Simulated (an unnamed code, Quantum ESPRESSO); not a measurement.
# NbC (Fm-3m): electron–phonon coupling with Quantum ESPRESSO, part 2 of 5

Each step names its level of theory.

So far. Step 2 (Relaxation): The largest force is now zero by symmetry and the largest stress component 0.0097 GPa. Step 3 (Second program, ground state): With these potentials, mesh and smearing the cell is at -0.37 GPa. The relaxed cell has a = 4.485 Å (conventional setting).

**4. Phonons and couplings with ph.x: Fermi–Dirac smearing of 0.1 eV**

Level of this step: DFT PBE, scalar-relativistic, plane waves, GBRV ultrasoft pseudopotentials (Quantum ESPRESSO).

ph.x gives each mode's frequency and linewidth; λ of a mode follows from Gaussian double-delta sums over the k mesh, here at four widths.

ph.in

```
phonons and couplings
 &inputph
    prefix='x',
    outdir='./tmp',
    tr2_ph=1.0d-15,
    fildyn='x.dyn',
    fildvscf='dvscf',
    ldisp=.true.,
    nq1=3,
    nq2=3,
    nq3=3,
    electron_phonon='simple',
    el_ph_ngauss=0,
    el_ph_sigma=0.00734986,
    el_ph_nsigma=4,
    alpha_mix(1)=0.5,
    amass(1)=92.9064,
    amass(2)=12.011,
 /
```

Run with:

```bash
$ OMP_NUM_THREADS=1 mpirun -n 4 ph.x -nk 4 -in ph.in > ph.x.log
```

The program printed:

```text
[banner, memory and clock lines left out]
Program PHONON v.7.5

     ./tmp/x.save/

     IMPORTANT: XC functional enforced from input :
     Exchange-correlation= PBE
                           (   1   4   3   4   0   0   0)
     Any further DFT definition will be discarded
     Please, verify this is what you really want

     G-vector sticks info

     Check: negative core charge=   -0.000001
     Reading collected, re-writing distributed wavefunctions in ./tmp/

     Dynamical matrices for ( 3, 3, 3)  uniform grid of q-points
     (   4 q-points):
       N         xq(1)         xq(2)         xq(3)
       1   0.000000000   0.000000000   0.000000000
       2   0.235702260   0.235702260  -0.235702260
       3   0.471404521   0.000000000  -0.000000000
       4  -0.000000000  -0.471404521   0.471404521

     Number and degeneracy of irreps per q-point
       N         xq(1)         xq(2)         xq(3)   N irreps
       1   0.000000000   0.000000000   0.000000000       2
        3   3
       2   0.235702260   0.235702260  -0.235702260       4
        1   1   2   2
       3   0.471404521   0.000000000  -0.000000000       4
        1   1   2   2
       4  -0.000000000  -0.471404521   0.471404521       6
     No degeneracy

     Saving dvscf to file. Distribute only q points, not irreducible representations.

     Calculation of q =    0.0000000   0.0000000   0.0000000

     phonons and couplings

     bravais-lattice index     =            0
     lattice parameter (alat)  =       5.9936  a.u.
     unit-cell volume          =     152.2478 (a.u.)^3
     number of atoms/cell      =            2
     number of atomic types    =            2
     kinetic-energy cut-off    =      52.0000  Ry
     charge density cut-off    =     416.0000  Ry
     convergence threshold     =      1.0E-15
     beta                      =       0.5000
     number of iterations used =            4
     Exchange-correlation= PBE
                           (   1   4   3   4   0   0   0)

     celldm(1)=    5.99361  celldm(2)=    0.00000  celldm(3)=    0.00000
     celldm(4)=    0.00000  celldm(5)=    0.00000  celldm(6)=    0.00000

     crystal axes: (cart. coord. in units of alat)
               a(1) = (  0.0000  0.7071  0.7071 )
               a(2) = (  0.7071  0.0000  0.7071 )
               a(3) = (  0.7071  0.7071  0.0000 )

     reciprocal axes: (cart. coord. in units 2 pi/alat)
               b(1) = ( -0.7071  0.7071  0.7071 )
               b(2) = (  0.7071 -0.7071  0.7071 )
               b(3) = (  0.7071  0.7071 -0.7071 )

     Atoms inside the unit cell:

     Cartesian axes

     site n.  atom      mass           positions (alat units)
        1  Nb     92.9064   tau(    1) = (    0.00000    0.00000    0.00000  )
        2  C      12.0110   tau(    2) = (    0.70711    0.70711    0.70711  )

     Computing dynamical matrix for
                    q = (   0.0000000   0.0000000   0.0000000 )

     49 Sym.Ops. (with q -> -q+G )

     G cutoff =  378.5393  (  22075 G-vectors)     FFT grid: ( 40, 40, 40)
     G cutoff =  189.2696  (   7727 G-vectors)  smooth grid: ( 27, 27, 27)

     number of k points=    72  Fermi-Dirac smearing, width (Ry)=  0.0073

     PseudoPot. # 1 for Nb read from file:
     ./pseudo/Nb.upf
     Pseudo is Ultrasoft + core correction, Zval = 13.0
     Using radial grid of  887 points,  6 beta functions with:
                l(1) =   0
                l(2) =   0
                l(3) =   1
                l(4) =   1
                l(5) =   2
                l(6) =   2
     Q(r) pseudized with  6 coefficients,  rinner =    1.000   1.000   1.000
                                                       1.000   1.000

     PseudoPot. # 2 for C  read from file:
     ./pseudo/C.upf
     Pseudo is Ultrasoft + core correction, Zval =  4.0
     Using radial grid of  721 points,  4 beta functions with:
                l(1) =   0
                l(2) =   0
                l(3) =   1
                l(4) =   1
     Q(r) pseudized with  8 coefficients,  rinner =    1.100   1.100   1.100

     Mode symmetry, O_h (m-3m)  point group:

     Atomic displacements:
     There are    2 irreducible representations

     Representation     1      3 modes -  To be done

     Representation     2      3 modes -  To be done

     Alpha used in Ewald sum =   2.8000

     Representation #   1 modes #   1   2   3

     Self-consistent Calculation

     Pert. #  1: Fermi energy shift (Ry) =    -2.1541E-27     1.2539E-37
     Pert. #  2: Fermi energy shift (Ry) =     0.0000E+00    -1.2539E-37
     Pert. #  3: Fermi energy shift (Ry) =    -7.0009E-27    -3.7616E-37

      thresh= 1.000E-02 alpha_mix =  0.500 |ddv_scf|^2 =  1.648E-07

     Pert. #  1: Fermi energy shift (Ry) =    -2.1541E-27    -9.7958E-40
     Pert. #  2: Fermi energy shift (Ry) =     5.9238E-27     6.7346E-40
     Pert. #  3: Fermi energy shift (Ry) =    -2.9619E-27    -1.2245E-40

      thresh= 4.059E-05 alpha_mix =  0.500 |ddv_scf|^2 =  5.007E-09

     Pert. #  1: Fermi energy shift (Ry) =     2.1541E-27    -6.1224E-41
     Pert. #  2: Fermi energy shift (Ry) =     1.0771E-27    -1.5306E-40
     Pert. #  3: Fermi energy shift (Ry) =    -2.4234E-27    -6.1224E-41

      thresh= 7.076E-06 alpha_mix =  0.500 |ddv_scf|^2 =  5.502E-11

     Pert. #  1: Fermi energy shift (Ry) =     0.0000E+00     0.0000E+00
     Pert. #  2: Fermi energy shift (Ry) =    -4.5775E-27     4.0178E-41
     Pert. #  3: Fermi energy shift (Ry) =    -2.1541E-27    -3.8265E-42

      thresh= 7.417E-07 alpha_mix =  0.500 |ddv_scf|^2 =  1.747E-12

     Pert. #  1: Fermi energy shift (Ry) =     5.3853E-28    -3.8265E-42
     Pert. #  2: Fermi energy shift (Ry) =    -5.3853E-28     1.6263E-41
     Pert. #  3: Fermi energy shift (Ry) =     0.0000E+00     9.5662E-42

      thresh= 1.322E-07 alpha_mix =  0.500 |ddv_scf|^2 =  2.060E-15

     Pert. #  1: Fermi energy shift (Ry) =     7.2701E-27    -1.9132E-42
[...]
thresh= 4.539E-09 alpha_mix =  0.500 |ddv_scf|^2 =  4.091E-16

     End of self-consistent calculation

     Convergence has been achieved

     Representation #   2 modes #   4   5   6

     Self-consistent Calculation

[...]
thresh= 1.000E-02 alpha_mix =  0.500 |ddv_scf|^2 =  1.661E-06

[...]
thresh= 1.289E-04 alpha_mix =  0.500 |ddv_scf|^2 =  3.042E-08

[...]
thresh= 1.744E-05 alpha_mix =  0.500 |ddv_scf|^2 =  1.246E-09

[...]
thresh= 3.531E-06 alpha_mix =  0.500 |ddv_scf|^2 =  1.988E-11

[...]
Pert. #  2: Fermi energy shift (Ry) =     1.4540E-26     0.0000E+00
[...]
Number of k-points >= 100: set verbosity='high' to print them.

     Dense  grid:    22075 G-vectors     FFT dimensions: (  40,  40,  40)

     Smooth grid:     7727 G-vectors     FFT dimensions: (  27,  27,  27)

     Check: negative core charge=   -0.000001

     The potential is recalculated from file :
     ./tmp/_ph0/x.q_4/x.save/charge-density

     Starting wfcs are   17 atomic +    1 random wfcs

     Band Structure Calculation
     Davidson diagonalization with overlap

     ethr =  5.88E-11,  avg # of iterations = 15.2

     End of band structure calculation

     Number of k-points >= 100: set verbosity='high' to print the bands.

     the Fermi energy is    18.7470 ev

     Writing config to output data dir ./tmp/_ph0/x.q_4/x.save/ :
     XML data file

     phonons and couplings

     bravais-lattice index     =            0
     lattice parameter (alat)  =       5.9936  a.u.
     unit-cell volume          =     152.2478 (a.u.)^3
     number of atoms/cell      =            2
     number of atomic types    =            2
     kinetic-energy cut-off    =      52.0000  Ry
     charge density cut-off    =     416.0000  Ry
     convergence threshold     =      1.0E-15
     beta                      =       0.5000
     number of iterations used =            4
     Exchange-correlation= PBE
                           (   1   4   3   4   0   0   0)

     celldm(1)=    5.99361  celldm(2)=    0.00000  celldm(3)=    0.00000
     celldm(4)=    0.00000  celldm(5)=    0.00000  celldm(6)=    0.00000

     crystal axes: (cart. coord. in units of alat)
               a(1) = (  0.0000  0.7071  0.7071 )
               a(2) = (  0.7071  0.0000  0.7071 )
               a(3) = (  0.7071  0.7071  0.0000 )

     reciprocal axes: (cart. coord. in units 2 pi/alat)
               b(1) = ( -0.7071  0.7071  0.7071 )
               b(2) = (  0.7071 -0.7071  0.7071 )
               b(3) = (  0.7071  0.7071 -0.7071 )

     Atoms inside the unit cell:

     Cartesian axes

     site n.  atom      mass           positions (alat units)
        1  Nb     92.9064   tau(    1) = (    0.00000    0.00000    0.00000  )
        2  C      12.0110   tau(    2) = (    0.70711    0.70711    0.70711  )

     Computing dynamical matrix for
                    q = (  -0.0000000  -0.4714045   0.4714045 )

      4 Sym.Ops. (no q -> -q+G )

     G cutoff =  378.5393  (  22075 G-vectors)     FFT grid: ( 40, 40, 40)
     G cutoff =  189.2696  (   7727 G-vectors)  smooth grid: ( 27, 27, 27)

     number of k points=  1020  Fermi-Dirac smearing, width (Ry)=  0.0073

     PseudoPot. # 1 for Nb read from file:
     ./pseudo/Nb.upf
     Pseudo is Ultrasoft + core correction, Zval = 13.0
     Using radial grid of  887 points,  6 beta functions with:
[...]
l(3) =   1
                l(4) =   1
                l(5) =   2
                l(6) =   2
     Q(r) pseudized with  6 coefficients,  rinner =    1.000   1.000   1.000
                                                       1.000   1.000

     PseudoPot. # 2 for C  read from file:
     ./pseudo/C.upf
     Pseudo is Ultrasoft + core correction, Zval =  4.0
     Using radial grid of  721 points,  4 beta functions with:
                l(1) =   0
                l(2) =   0
                l(3) =   1
                l(4) =   1
     Q(r) pseudized with  8 coefficients,  rinner =    1.100   1.100   1.100

     Mode symmetry, C_2v (mm2)  point group:

     Atomic displacements:
     There are    6 irreducible representations

     Representation     1      1 modes -  To be done

     Representation     2      1 modes -  To be done

     Representation     3      1 modes -  To be done

     Representation     4      1 modes -  To be done

     Representation     5      1 modes -  To be done

     Representation     6      1 modes -  To be done

     Alpha used in Ewald sum =   2.8000

     Representation #   1 mode #   1

     Self-consistent Calculation

[...]
End of self-consistent calculation

     Convergence has been achieved

     Representation #   2 mode #   2

     Self-consistent Calculation

[...]
End of self-consistent calculation

     Convergence has been achieved

     Representation #   3 mode #   3

     Self-consistent Calculation

[...]
End of self-consistent calculation

     Convergence has been achieved

     Representation #   4 mode #   4

     Self-consistent Calculation

[...]
End of self-consistent calculation

     Convergence has been achieved

     Representation #   5 mode #   5

     Self-consistent Calculation

[...]
End of self-consistent calculation

     Convergence has been achieved

     Representation #   6 mode #   6

     Self-consistent Calculation

      thresh= 1.000E-02 alpha_mix =  0.500 |ddv_scf|^2 =  1.236E-04

      thresh= 1.112E-03 alpha_mix =  0.500 |ddv_scf|^2 =  1.051E-05

      thresh= 3.242E-04 alpha_mix =  0.500 |ddv_scf|^2 =  3.442E-08

      thresh= 1.855E-05 alpha_mix =  0.500 |ddv_scf|^2 =  8.711E-10

      thresh= 2.951E-06 alpha_mix =  0.500 |ddv_scf|^2 =  1.100E-11

      thresh= 3.317E-07 alpha_mix =  0.500 |ddv_scf|^2 =  1.031E-12

      thresh= 1.015E-07 alpha_mix =  0.500 |ddv_scf|^2 =  9.872E-15

      thresh= 9.936E-09 alpha_mix =  0.500 |ddv_scf|^2 =  5.694E-16

     End of self-consistent calculation

     Convergence has been achieved

     Number of q in the star =   12
     List of q in the star:
[...]
5  -0.471404521   0.471404521   0.000000000
          6   0.471404521  -0.471404521   0.000000000
          7  -0.471404521  -0.471404521  -0.000000000
          8   0.000000000   0.471404521  -0.471404521
          9   0.471404521  -0.000000000  -0.471404521
         10   0.471404521   0.000000000   0.471404521
         11  -0.471404521   0.000000000  -0.471404521
         12  -0.471404521  -0.000000000   0.471404521

     Diagonalizing the dynamical matrix

     q = (   -0.000000000  -0.471404521   0.471404521 )

 **************************************************************************
     freq (    1) =       4.415642 [THz] =     147.289978 [cm-1]
     freq (    2) =       5.716489 [THz] =     190.681558 [cm-1]
     freq (    3) =       6.650292 [THz] =     221.829852 [cm-1]
     freq (    4) =      15.968480 [THz] =     532.651147 [cm-1]
     freq (    5) =      17.194252 [THz] =     573.538509 [cm-1]
     freq (    6) =      17.632417 [THz] =     588.154133 [cm-1]
 **************************************************************************

     Mode symmetry, C_2v (mm2)  point group:

     freq (   1-   1) =        147.3  [cm-1]   --> B_1  D_3  S_3
     freq (   2-   2) =        190.7  [cm-1]   --> A_1  D_1  S_1
     freq (   3-   3) =        221.8  [cm-1]   --> B_2  D_4  S_4
     freq (   4-   4) =        532.7  [cm-1]   --> B_2  D_4  S_4
     freq (   5-   5) =        573.5  [cm-1]   --> B_1  D_3  S_3
     freq (   6-   6) =        588.2  [cm-1]   --> A_1  D_1  S_1

     Gaussian Broadening:   0.007 Ry, ngauss=   0
     DOS =  9.601252 states/spin/Ry/Unit Cell at Ef= 18.760038 eV
     double delta at Ef =322.792976
[...]
Gaussian Broadening:   0.015 Ry, ngauss=   0
     DOS =  6.928438 states/spin/Ry/Unit Cell at Ef= 18.749338 eV
     double delta at Ef =148.514383
[...]
Gaussian Broadening:   0.022 Ry, ngauss=   0
     DOS =  5.722451 states/spin/Ry/Unit Cell at Ef= 18.741891 eV
     double delta at Ef = 85.027658
[...]
lambda(    5)=  0.0842   gamma=  135.98 GHz
     lambda(    6)=  0.1341   gamma=  227.90 GHz

     Gaussian Broadening:   0.029 Ry, ngauss=   0
     DOS =  5.239872 states/spin/Ry/Unit Cell at Ef= 18.736775 eV
     double delta at Ef = 62.363809
     lambda(    1)=  0.4180   gamma=   40.78 GHz
     lambda(    2)=  0.4588   gamma=   75.02 GHz
     lambda(    3)=  0.0169   gamma=    3.74 GHz
     lambda(    4)=  0.0726   gamma=   92.64 GHz
     lambda(    5)=  0.0698   gamma=  103.32 GHz
     lambda(    6)=  0.1069   gamma=  166.32 GHz
```

Numbers from this step:

```yaml
highest_frequency_solved_or_plainly_interpolated: 620.3 cm⁻¹
omega_log_against_width: 25.47, 25.89, 26.12, 26.46 meV, at widths 0.1 to 0.4 eV
```

As ph.x prints them, no sum rule imposed; at the zone centre the sum is no linewidth. Double-delta sums:

| q1 | q2 | q3 | star | mode | omega (meV) | lambda_q, sigma 0.1 eV | lambda_q, sigma 0.2 eV | lambda_q, sigma 0.3 eV | lambda_q, sigma 0.4 eV | half width at sigma 0.2 (meV) |
| --- | --- | --- | --- | --- | --- | --- | --- | --- | --- | --- |
| 0 | 0 | 0 | 1 | 1 | 0.3981 | 0 | 0 | 0 | 0 | 0 |
| 0 | 0 | 0 | 1 | 2 | 0.3981 | 0 | 0 | 0 | 0 | 0 |
| 0 | 0 | 0 | 1 | 3 | 0.3981 | 0 | 0 | 0 | 0 | 0 |
| 0 | 0 | 0 | 1 | 4 | 64.11 | 0 | 0.0025 | 0.0157 | 0.0286 | 0.01675 |
| 0 | 0 | 0 | 1 | 5 | 64.11 | 0 | 0.0025 | 0.0157 | 0.0286 | 0.01675 |
| 0 | 0 | 0 | 1 | 6 | 64.11 | 0 | 0.0025 | 0.0157 | 0.0286 | 0.01675 |
| 0 | 0 | 0.3333 | 8 | 1 | 17.32 | 0.1972 | 0.2823 | 0.2453 | 0.2072 | 0.1355 |
| 0 | 0 | 0.3333 | 8 | 2 | 17.32 | 0.1972 | 0.2823 | 0.2453 | 0.2072 | 0.1355 |
| 0 | 0 | 0.3333 | 8 | 3 | 28.26 | 0.3065 | 0.3209 | 0.256 | 0.206 | 0.4101 |
| 0 | 0 | 0.3333 | 8 | 4 | 69.26 | 0.0835 | 0.0991 | 0.0818 | 0.0684 | 0.7606 |
| 0 | 0 | 0.3333 | 8 | 5 | 69.26 | 0.0835 | 0.0991 | 0.0818 | 0.0684 | 0.7606 |
| 0 | 0 | 0.3333 | 8 | 6 | 76.91 | 0.1166 | 0.1021 | 0.0755 | 0.0584 | 0.9664 |
| 0 | 0.3333 | 0.3333 | 6 | 1 | 18.64 | 5.139 | 2.588 | 1.586 | 1.065 | 1.439 |
| 0 | 0.3333 | 0.3333 | 6 | 2 | 22.7 | 0.0973 | 0.0772 | 0.0657 | 0.062 | 0.06361 |
| 0 | 0.3333 | 0.3333 | 6 | 3 | 22.7 | 0.0973 | 0.0772 | 0.0657 | 0.062 | 0.06361 |
| 0 | 0.3333 | 0.3333 | 6 | 4 | 64.3 | 0.2039 | 0.1304 | 0.0899 | 0.0731 | 0.8625 |
| 0 | 0.3333 | 0.3333 | 6 | 5 | 64.3 | 0.2039 | 0.1304 | 0.0899 | 0.0731 | 0.8625 |
| 0 | 0.3333 | 0.3333 | 6 | 6 | 71.15 | 0.6584 | 0.332 | 0.2087 | 0.1459 | 2.688 |
| 0 | 0.3333 | -0.3333 | 12 | 1 | 18.26 | 1.183 | 0.7967 | 0.5451 | 0.418 | 0.4251 |
| 0 | 0.3333 | -0.3333 | 12 | 2 | 23.64 | 1.351 | 0.8488 | 0.5877 | 0.4588 | 0.759 |
| 0 | 0.3333 | -0.3333 | 12 | 3 | 27.5 | 0.0339 | 0.0236 | 0.0184 | 0.0169 | 0.02858 |
| 0 | 0.3333 | -0.3333 | 12 | 4 | 66.04 | 0.1681 | 0.1263 | 0.0879 | 0.0726 | 0.8811 |
| 0 | 0.3333 | -0.3333 | 12 | 5 | 71.11 | 0.1343 | 0.1101 | 0.0842 | 0.0698 | 0.8906 |
| 0 | 0.3333 | -0.3333 | 12 | 6 | 72.92 | 0.3435 | 0.1941 | 0.1341 | 0.1069 | 1.651 |

Mean over the q mesh without its centre; few wavevectors enter, so none of the widths can be taken as converged. Table of coupling constant λ, lambda by Gaussian width:

| Gaussian width (eV) | coupling constant λ, lambda |
| --- | --- |
| 0.100 | 3.26 |
| 0.200 | 2.10 |
| 0.300 | 1.46 |
| 0.400 | 1.12 |

λ runs from 3.26 at 0.1 eV to 1.12 at 0.4 eV.

(Part 2 of 5 ends here.)

[Logs are printed without paths, hosts, clocks, repeated set-up lines and the standing remarks that a program may print on its own settings, such as how far it seeks lower states.]

[Hosts, paths, dates, database ids (printed as entryN), source tags and the programs' standing remarks are cut or masked in the printed files.]
